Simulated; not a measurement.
# AlPt (Pm-3m): relaxing the cell for a phonon run

Task: relax AlPt (Pm-3m) tightly.

Main program and level: unnamed code; DFT LDA, scalar-relativistic, plane waves, PAW.

**1. The starting structure**

It takes space group Pm-3m (No. 221, cubic). The conventional cell has a = 3.092 Å, b = 3.092 Å, c = 3.092 Å, α = 90.00°, β = 90.00°, γ = 90.00°. Nearest to Al lie 8 Pt at 2.68 Å. Pt has 8 Al at 2.68 Å nearest. Farther neighbours are not listed.

**2. Probe on a coarse mesh**

A quick single point on a coarse mesh tells whether the cell has a gap and how far it is from rest, which sets the k mesh and smearing that follow.

Input file input.yaml:

```yaml
crystal:
  lattice:
    - [3.091546, 0.0, 0.0]
    - [0.0, 3.091546, 0.0]
    - [0.0, 0.0, 3.091546]
  atoms:
    - { symbol: Al, position: [0.0, 0.0, 0.0] }
    - { symbol: Pt, position: [0.5, 0.5, 0.5] }
kpoints:
  mp_grid: { grid: [6, 6, 6] }
hamiltonian:
  xc: lda
scf:
  occupations: { method: gaussian, width: 0.1 }
output:
  forces: true
  stress: true
  eigenvalues: true
```

Run with:

```
$ dft run input.yaml --threads 4 --pin off --max-ram 7168MiB --backend cpu --events-out ev --progress --plain --runs-dir out
```

Numbers of over 12 decimals in the logs are rounded to 6 here.

Output:

```text
Engine: dft, aarch64-unknown-linux-gnu
Pseudopotentials: kind: paw
Pseudopotential: Al, paw, valence charge 3, recommended cutoff 420 eV (normal), Al.paw
Pseudopotential: Pt, paw, valence charge 18, recommended cutoff 420 eV (normal), Pt.paw
Functional definition: SPW92
  exchange = slater_x
  correlation = pw_c
Crystal: 2 atoms, lattice volume = 29.548 Å³
Basis set: ecut = 420 eV, 587 PW (Γ)
[...]
--- Band table (eV; the first three rows and the last of 20) ---
  k-point 0: bands = [... 7 lower, 13.9746, 13.9746, 13.9746, 20.4365, 20.4365, 20.4365, 25.6658, 25.6658]
  k-point 1: bands = [... 7 lower, 13.5425, 13.5425, 14.0226, 18.2652, 21.2931, 21.2931, 24.8302, 26.0076]
  k-point 2: bands = [... 7 lower, 12.8499, 12.8499, 14.1208, 16.0923, 23.2528, 23.2528, 23.4225, 26.5505]
  k-point 19: bands = [... 7 lower, 15.2744, 15.2744, 17.1137, 18.4090, 18.4090, 18.4090, 21.2821, 22.6174]
[key lines of the parts left out:]
SCF converged after 6 iterations
Free energy (F): -12759.710682 eV
Fermi energy:    16.589603 eV
P = ⅓ Tr σ = -9.4611 GPa (-94.611 kbar)
```

Run time: 1.4 s. Hardware: 4 threads of Arm Neoverse N1, shared host; peak memory 0.4 GiB.

Numbers from this step:

- pressure: -9.461 GPa
- volume per atom: 14.77 Å³
- gap on the k-mesh: 0 eV

The coarse mesh shows no gap and a pressure of -9.5 GPa.

**3. Rough relaxation**

The start is far from rest, so a relaxation with loose tolerances brings it close first.

input.yaml, as its differences from that of step 2:

```diff
@@ -18 +18,6 @@
   eigenvalues: true
+relax:
+  adjacent_minimum: "off"
+  f_tol: 0.05
+  max_steps: 80
+  cell: { stress_tol: 0.5 }
```

Output:

```text
[...]
Crystal: 2 atoms, lattice volume = 29.548 Å³
Basis set: ecut = 420 eV, 587 PW (Γ)
Bands: 15, of which v1, the nominal top of the filled ones, is band 11 counted from 1 (10 counted from 0)
Symmetry: 48 space group operations
[...]
k-points: 20 of 216
[...]
--- Relaxed structure (4 steps of the walk, 4 accepted, 1 SCFs on fresh bases) ---
  F+E_penalty+E_count = -12759.75557361 eV   max|allowed force component| = 7.346e-30 eV/Å   (the final SCF, on the basis selected at the relaxed cell)
  cell:  # Å, volume = 28.1033 Å³
    - [3.040318, 0, 0]
    - [0, 3.040318, 0]
    - [0, 0, 3.040318]
  atoms:
    - { symbol: Al, position: [0, 0, 0] }
    - { symbol: Pt, position: [0.5, 0.5, 0.5] }
[key lines of the parts left out:]
SCF converged after 7 iterations
Free energy (F): -12759.755574 eV
Fermi energy:    17.711838 eV
P = ⅓ Tr σ = -0.0204 GPa (-0.204 kbar)
```

Run time: 2.1 s. Hardware: 4 threads; peak memory 0.42 GiB.

The steps of the relaxation:

```
step  energy less that of the first step (eV)  largest force component (eV/Å)  pressure (GPa)  volume (Å³)
   1                                   0.0000                          0.0000           -9.46        29.55
   2                                  -0.0188                          0.0000            8.64        27.07
   3                                  -0.0450                          0.0000           -0.73        28.20
   4                                  -0.0453                          0.0000           -0.01        28.10
  5*                                  -0.0449                          0.0000           -0.02        28.10
```

Relaxation steps marked * repeat the geometry before them on a plane-wave basis chosen anew for their cell, so energy and pressure can jump there.

Forces are held to the 48 operations that the run works with; a distortion that breaks them can't arise in this run.

```
conventional cell, symmetrised  before  after  change
                         a (Å)   3.092  3.040  -1.7 %
                         b (Å)   3.092  3.040  -1.7 %
                         c (Å)   3.092  3.040  -1.7 %
              volume (Å³/atom)   14.77  14.05  -4.9 %
```

The relaxed structure:

```
Al Pt
1.0
     3.04032    0.00000    0.00000
     0.00000    3.04032    0.00000
     0.00000    0.00000    3.04032
Al Pt
1 1
Direct
  0.00000 0.00000 0.00000
  0.50000 0.50000 0.50000
```

Numbers from this step:

```yaml
pressure: -0.02037 GPa
volume_per_atom: 14.05 Å³
```

In this step the volume went from 14.77 to 14.05 Å³/atom.

**4. Bringing the structure to rest**

The cell and atoms are relaxed, since residual forces and stress would shift the frequencies.

input.yaml, the sections that differ from step 3:

```yaml
crystal:
  lattice:
    - [3.0403175665, 0.0, 0.0]
    - [0.0, 3.0403175665, 0.0]
    - [0.0, 0.0, 3.0403175665]
  atoms:
    - { symbol: Al, position: [0.0, 0.0, 0.0] }
    - { symbol: Pt, position: [0.5, 0.5, 0.5] }
kpoints:
  mp_grid: { grid: [14, 14, 14] }
relax:
  adjacent_minimum: "off"
  f_tol: 0.005
  max_steps: 80
  cell: { stress_tol: 0.05 }
# hamiltonian, scf, output: as in step 3
```

Output:

```text
[...]
Crystal: 2 atoms, lattice volume = 28.103 Å³
Basis set: ecut = 420 eV, 515 PW (Γ)
Bands: 15, of which v1, the nominal top of the filled ones, is band 11 counted from 1 (10 counted from 0)
[... 1 set-up line as in the run before ...]
[...]
k-points: 120 of 2744
[...]
SCF iter   1: F=—  HF=-12759.769399 eV  |F-HF|=—  |Δ(HF+E_count)|=         —  Δρ=4.07e-3  dr2=1.48e-3  ethr=1.77e-3  ⟨swp⟩=5.1  Hψ=8917  notcnv=0
[...]
SCF iter   6: F=-12759.770000 eV  HF=-12759.770000 eV  |F-HF|=2.19e-8  |Δ(HF+E_count)|=   1.14e-7  Δρ=9.98e-6  dr2=2.46e-8  ethr=4.76e-10  ⟨swp⟩=5.0  Hψ=6203  notcnv=0
SCF 1 converged in 6 iterations: F = -12759.770000 eV  dr2 = 2.46e-8
[...]
relax step   1: F+E_penalty+E_count = -12759.77000005 eV  Δ(F+E_penalty+E_count) = +0.000e0 eV  max|allowed force component| = 1.809e-29 eV/Å  Δτ_max = 0.0000 Å  P = -0.415 GPa  Ω = 28.103 Å³  (6 SCF iters, dr2 threshold 1.00e-7 eV, accepted)
Crystal: 2 atoms, lattice volume = 28.018 Å³
[...]
SCF iter   6: F=-12759.770079 eV  HF=-12759.770079 eV  |F-HF|=3.64e-12  |Δ(HF+E_count)|=  5.46e-12  Δρ=1.12e-8  dr2=2.19e-14  ethr=1.00e-12  ⟨swp⟩=1.0  Hψ=4080  notcnv=0
SCF 2 converged in 6 iterations: F = -12759.770079 eV  dr2 = 2.19e-14
relax step   2: F+E_penalty+E_count = -12759.77007906 eV  Δ(F+E_penalty+E_count) = -7.901e-5 eV  max|allowed force component| = 5.308e-30 eV/Å  Δτ_max = 0.0000 Å  P = +0.228 GPa  Ω = 28.018 Å³  energy of the carried Pulay correction = +2.878e-5 eV  (6 SCF iters, dr2 threshold 2.00e-7 eV, accepted)
Crystal: 2 atoms, lattice volume = 28.048 Å³
[...]
SCF iter   6: F=-12759.770090 eV  HF=-12759.770090 eV  |F-HF|=7.28e-12  |Δ(HF+E_count)|=  7.28e-12  Δρ=4.00e-9  dr2=2.45e-15  ethr=1.00e-12  ⟨swp⟩=1.0  Hψ=4080  notcnv=0
SCF 3 converged in 6 iterations: F = -12759.770090 eV  dr2 = 2.45e-15
relax step   3: F+E_penalty+E_count = -12759.77009016 eV  Δ(F+E_penalty+E_count) = -1.110e-5 eV  max|allowed force component| = 3.073e-30 eV/Å  Δτ_max = 0.0000 Å  P = -0.001 GPa  Ω = 28.048 Å³  energy of the carried Pulay correction = +1.859e-5 eV  (6 SCF iters, dr2 threshold 1.30e-7 eV, accepted)
[...]
SCF iter   8: F=-12759.770073 eV  HF=-12759.770073 eV  |F-HF|=0.00e0  |Δ(HF+E_count)|=  5.46e-12  Δρ=1.06e-10  dr2=4.26e-18  ethr=1.00e-12  ⟨swp⟩=1.1  Hψ=4119  notcnv=0
SCF 4 converged in 8 iterations: F = -12759.770073 eV  dr2 = 4.26e-18
relax step   4: F+E_penalty+E_count = -12759.77007284 eV  Δ(F+E_penalty+E_count) = +1.732e-5 eV  max|allowed force component| = 4.142e-30 eV/Å  Δτ_max = 0.0000 Å  P = -0.001 GPa  Ω = 28.048 Å³  stress off target by 1.38e-3 GPa  SCF on the basis re-selected at this cell (its energy is not comparable with the rows above)  (8 SCF iters)
[...]
SCF converged after 8 iterations
Free energy (F): -12759.770073 eV
[...]
Internal energy: -12759.765700 eV  (E = F + TS)
E sigma→0 (E₀):  -12759.767887 eV
Entropy (-TS):   -0.004372 eV (-2.186 meV/atom)
Fermi energy:    17.757863 eV
[...]
--- Stress (GPa, compression-positive) ---
       -0.001381       0.000000      -0.000000
        0.000000      -0.001381       0.000000
       -0.000000       0.000000      -0.001381
  P = ⅓ Tr σ = -0.0014 GPa (-0.014 kbar)
--- Band table (eV; the first three rows and the last of 120) ---
  k-point 0: bands = [... 7 lower, 14.9794, 14.9794, 14.9794, 21.6677, 21.6677, 21.6677, 26.9854, 26.9854]
  k-point 1: bands = [... 7 lower, 14.8789, 14.8789, 14.9898, 21.0975, 21.8473, 21.8473, 26.7844, 27.2547]
  k-point 2: bands = [... 7 lower, 14.6175, 14.6175, 15.0192, 19.9073, 22.3457, 22.3457, 26.2594, 27.4932]
  k-point 119: bands = [... 7 lower, 16.3947, 16.3947, 18.4518, 19.4796, 19.4796, 19.4796, 22.8296, 24.1045]
--- Relaxed structure (3 steps of the walk, 3 accepted, 1 SCFs on fresh bases) ---
[...]
cell:  # Å, volume = 28.0483 Å³
    - [3.038332, 0, 0]
    - [0, 3.038332, 0]
    - [0, 0, 3.038332]
  atoms:
    - { symbol: Al, position: [0, 0, 0] }
    - { symbol: Pt, position: [0.5, 0.5, 0.5] }
```

Elapsed: 5.4 s, on 4 threads; peak memory 0.48 GiB.

Little changed from the start: no atom moved by 0.005 Å and no cell edge by 0.1 %.

Numbers from this step:

| Item | Value |
| --- | --- |
| pressure | -0.001381 GPa |
| volume per atom | 14.02 Å³ |

In this step the volume went from 14.05 to 14.02 Å³/atom.

**5. Tight relaxation**

Phonons need a cell at rest on their own settings, so the relaxation is repeated with tight tolerances on forces and stress, using the mesh and the filling of the phonon run that follows.

Input file input.yaml:

```yaml
crystal:
  lattice:
    - [3.0383323454, 0.0, 0.0]
    - [0.0, 3.0383323454, 0.0]
    - [0.0, 0.0, 3.0383323454]
  atoms:
    - { symbol: Al, position: [0.0, 0.0, 0.0] }
    - { symbol: Pt, position: [0.5, 0.5, 0.5] }
kpoints:
  mp_grid: { grid: [16, 16, 16] }
hamiltonian:
  xc: lda
scf:
  occupations: { method: methfessel_paxton, width: 0.2 }
output:
  forces: true
  stress: true
  eigenvalues: true
relax:
  adjacent_minimum: "off"
  f_tol: 0.001
  max_steps: 60
  cell: { stress_tol: 0.01 }
```

Output:

```text
[...]
Crystal: 2 atoms, lattice volume = 28.048 Å³
Basis set: ecut = 420 eV, 515 PW (Γ)
Bands: 15, of which v1, the nominal top of the filled ones, is band 11 counted from 1 (10 counted from 0)
[... 1 set-up line as in the run before ...]
[...]
k-points: 165 of 4096
[...]
k-point 164: bands = [... 7 lower, 16.3925, 16.3925, 18.4422, 19.4728, 19.4728, 19.4728, 22.8209, 24.0962]
--- Relaxed structure (3 steps of the walk, 3 accepted, 1 SCFs on fresh bases) ---
[...]
cell:  # Å, volume = 28.0578 Å³
    - [3.038675, 0, 0]
    - [0, 3.038675, 0.0]
    - [0, 0.0, 3.038675]
  atoms:
    - { symbol: Al, position: [0, 0, 0] }
    - { symbol: Pt, position: [0.5, 0.5, 0.5] }
[key lines of the parts left out:]
SCF converged after 5 iterations
Free energy (F): -12759.772034 eV
Fermi energy:    17.756039 eV
P = ⅓ Tr σ = -0.0000 GPa (-0.000 kbar)
```

The job ended after 6.3 s (4 threads; peak memory 0.5 GiB; 23 s of CPU time).

Little changed from the start: no atom moved by 0.005 Å and no cell edge by 0.1 %.

This step gave:

```yaml
pressure: -3.78e-5 GPa
volume_per_atom: 14.03 Å³
```

The forces vanish by symmetry and the pressure is 0.000 GPa, within the tolerances set. The cell now holds 14.03 Å³/atom.

**6. Results**

| Item | Value |
| --- | --- |
| space group after relaxation (within 0.01 Å) | Pm-3m |
| lattice constant a | 3.039 Å |
| lattice constant b | 3.039 Å |
| lattice constant c | 3.039 Å |
| volume per atom | 14.0 Å³ |

**Reading.** The forces vanish by symmetry and the pressure is 0.000 GPa, within the tolerances set. The cell now holds 14.03 Å³/atom. The relaxation keeps the symmetry of its start, so it says nothing on stability against lower symmetry. The runs are without spin polarisation, although the cell has an odd electron count. Spin-orbit coupling is left out, which can matter for the heavy elements here.

[Logs are printed without paths, hosts, clocks, repeated set-up lines and the standing remarks that a program may print on its own settings, such as how far it seeks lower states.]

[Hosts, paths, dates, database ids (printed as entryN), source tags and the programs' standing remarks are cut or masked in the printed files.]
